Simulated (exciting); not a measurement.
# O K-edge absorption of BaTiO3, all-electron BSE, part 3 of 3

Wanted: the near-edge spectrum and the bound core excitons at the O K edge of BaTiO3.

exciting sodium; X-ray absorption, core-level Bethe-Salpeter equation, exchange and statically screened direct term, Tamm-Dancoff, all-electron LAPW+lo LDA.

So far. Step 5 (Independent particles): Maxima (height): 1.7 eV (0.78), 5.7 eV (0.76), 7.5 eV (0.77), 9.8 eV (0.52) and 15.5 eV (0.84); 3 lower ones aren't listed. Against the singlet run the r.m.s. difference is 50 %. Moving the earlier curve by +1.6 eV leaves 25 %. The highest maximum lies at 15.5 eV (0.84), against -0.1 eV (1.00). Step 6 (Exchange alone): Maxima (height): 1.7 eV (0.76), 5.7 eV (0.75), 7.5 eV (0.76), 9.8 eV (0.52) and 15.6 eV (0.86); 3 lower ones aren't listed.

**8. Local-field cutoff**

Changed against the first singlet run: cutoff of the kernels (bohr⁻¹) from 3 to 2.

Input file input.xml:

```
<input>
  <title>BaTiO3</title>
  <structure speciespath="." autormt="false" epslat="1.0e-5">
    <crystal>
      <basevect>7.5702428539 0.0000000000 0.0000000000</basevect>
      <basevect>0.0000000000 7.5702428539 0.0000000000</basevect>
      <basevect>0.0000000000 0.0000000000 7.5702428539</basevect>
    </crystal>
    <species speciesfile="Ba.xml" rmt="2.341">
      <atom coord="0.5000000000 0.5000000000 0.5000000000"/>
    </species>
    <species speciesfile="Ti.xml" rmt="2.128">
      <atom coord="0.0000000000 0.0000000000 0.0000000000"/>
    </species>
    <species speciesfile="O.xml" rmt="1.543">
      <atom coord="0.0000000000 0.0000000000 0.5000000000"/>
      <atom coord="0.0000000000 0.5000000000 0.0000000000"/>
      <atom coord="0.5000000000 0.0000000000 0.0000000000"/>
    </species>
  </structure>
  <groundstate do="skip" xctype="LDA_PW" ngridk="4 4 4" rgkmax="7" gmaxvr="14" nempty="8" swidth="0.001" maxscl="100" epsengy="1e-5"/>
  <xs xstype="BSE" ngridk="4 4 4" ngridq="4 4 4" vkloff="0.097 0.273 0.493" rgkmax="7" nempty="45" gqmax="2" lmaxapwwf="5" lmaxemat="2" broad="0.01654" tevout="true">
    <energywindow intv="17.997 19.614" points="439"/>
    <screening screentype="full" nempty="65"/>
    <BSE xas="true" xasspecies="3" xasatom="1" xasedge="K" bsetype="singlet" nstlxas="1 41"/>
    <qpointset>
      <qpoint>0 0 0</qpoint>
    </qpointset>
    <plan>
      <doonly task="xsgeneigvec"/>
      <doonly task="screen"/>
      <doonly task="scrcoulint"/>
      <doonly task="exccoulint"/>
    </plan>
  </xs>
</input>
```

Launch:

```
> OMP_NUM_THREADS=1 mpirun -n 2 exciting
```

Numbers of over 12 decimals in the logs are rounded to 6 here.

What it wrote:

```text
| EXCITING SODIUM started for task xsgeneigvec ( 301)                          =
One-shot GS runs for BSE calculations
One-shot GS runs for k+qmt/2 grids
Info(xsgeneigvec): Generating eigenvectors for Q-point      1
Info(xsgeneigvec): Generation of eigenvectors finished
| EXCITING SODIUM started for task screen ( 430)                               =
Info(screenlauncher): Calculating screening for unshifted q-grid.
Info(screenlauncher): Number of q points:      10
Info(screenlauncher): lowest (partially)  unoccupied state:     26
Info(screenlauncher): highest (partially) occupied state  :     25
Info(screenlauncher): number of occupied states considered:   25
Info(screenlauncher): number of unoccupied states considered:   66
Info(screenlauncher): Starting loop over q-points
Info(screenlauncher): Screening for unshifted q-grid finished
Info(screenlauncher): Screening finished
| EXCITING SODIUM started for task scrcoulint ( 440)                           =
Info(scrcoulintlauncher): Setting up screened Coulomb interaction matrix W.
Info(scrcoulintlauncher): Using momentum transfer vectors from list :   1 to  1
Info(scrcoulintlauncher): Calculating screened Coulomb interaction matrix W
Info(scrcoulintlauncher): Momentum transfer list index: iqmt=  1
Info(scrcoulintlauncher): Momentum transfer: vqmtl=   0.000   0.000   0.000
Info(scrcoulintlauncher): Calculating RR block of W
Info(scrcoulint): Inspecting occupations...
Info(setranges_modxs): Number of non-reduced k-points:       64
Info(setranges_modxs): Number of states considered:       71
Info(setranges_modxs): Number of (partially) occupied states:        2
Info(setranges_modxs): Highest (partially) occupied states:       25
Info(setranges_modxs): Number of (partially) unoccupied states:       46
Info(setranges_modxs): Lowest (partially) unoccupied states:       26
Info(scrcoulint): Selecting transitions...
Info(select_transitions): Inspecting transitions in the  band interval:
  lowest occupied state:   1
  highest occupied state:   2
  lowest unoccupied state:  26
  highest unoccupied state:  66
  Opening gap with a scissor of:      0.000/H      0.000/eV
Info(select_transitions): Number of participating transitions:    5248
Info(scrcoulint): Size of file SCCLI will be about     0.208406 GB
Info(scrcoulint): Using q-grid
Info(scrcoulint): Number of reduced q-points:     10
Info(scrcoulint): Number of non-reduced q-points:     64
```

Elapsed: 12 min, on 2 MPI ranks of Arm Neoverse V1, shared host.

The run was cut off at its time limit.

**9. From independent particles to the full kernel**

```csv
level,curve passes 0.15 (eV),highest maximum (eV),its height
IP,0.1,15.5,0.84
RPA,0.1,15.6,0.86
singlet,-1.4,-0.1,1.00
```

```csv
E (eV),IP,RPA,singlet
-4.0,0.01,0.01,0.03
-3.0,0.02,0.02,0.04
-2.0,0.03,0.03,0.08
-1.0,0.05,0.05,0.25
0.0,0.14,0.13,0.99
1.0,0.36,0.34,0.53
2.0,0.67,0.67,0.72
3.0,0.33,0.32,0.48
4.0,0.33,0.31,0.64
5.0,0.60,0.57,0.78
6.0,0.71,0.71,0.80
7.0,0.68,0.67,0.65
8.0,0.65,0.65,0.42
9.0,0.47,0.47,0.43
10.0,0.46,0.46,0.28
11.0,0.33,0.33,0.33
12.0,0.34,0.34,0.49
13.0,0.41,0.40,0.55
14.0,0.48,0.47,0.61
15.0,0.82,0.81,0.47
16.0,0.74,0.77,0.29
17.0,0.41,0.43,0.19
18.0,0.25,0.25,0.21
19.0,0.31,0.32,0.25
20.0,0.27,0.27,0.25
21.0,0.36,0.36,0.30
22.0,0.39,0.40,0.23
23.0,0.31,0.32,0.15
24.0,0.16,0.17,0.11
25.0,0.16,0.16,0.13
26.0,0.16,0.16,0.13
```

**10. Results**

| Item | Value |
| --- | --- |
| absorber and edge | O K, atom 3 |
| surroundings | 2 Ti at 2.00 Å (linear, site symmetry 4/mmm) |
| first bright state | -0.20 eV from the Kohn–Sham onset, on this mesh |
| highest maximum | -0.1 eV |
| cost of the BSE run | 47 min on 2 MPI ranks of Arm Neoverse V1, shared host; the last task ran on as many threads |

**Reading.** Is a core exciton bound? Undecided on this mesh: the first bright state (over 5 % of the brightest) lies at -0.20 eV from the Kohn–Sham onset and at -0.33 eV from the lowest bare transition of its own mesh; weaker or dark states reach down to -0.35 eV. Changing the half width (eV) from 0.45 to 1.35 alters the spectrum by 23 % r.m.s. Exchange alone changes the independent-particle spectrum by 3 % r.m.s. Binding energies aren't converged on 64 k points, and fine structure above the first lines is partly noise of the mesh. Exchange and the short-range direct term aren't converged in the kernel cutoff. The zero comes from the unshifted 4×4×4 ground-state mesh; it is exact only where the band minimum lies on that mesh. The Kohn–Sham onset, 502 eV, is no photon energy: the scale needs a rigid shift. No quasiparticle correction widens the gap or stretches the bands. Vibrations and energy-dependent lifetimes are left out. The structure is a published determination, not relaxed.

[Banner, clock and machine lines of the logs are left out without a mark of their own.]

[Logs are printed without paths, hosts, clocks, repeated set-up lines and the standing remarks that a program may print on its own settings, such as how far it seeks lower states.]

[Hosts, paths, dates, database ids (printed as entryN), source tags and the programs' standing remarks are cut or masked in the printed files.]
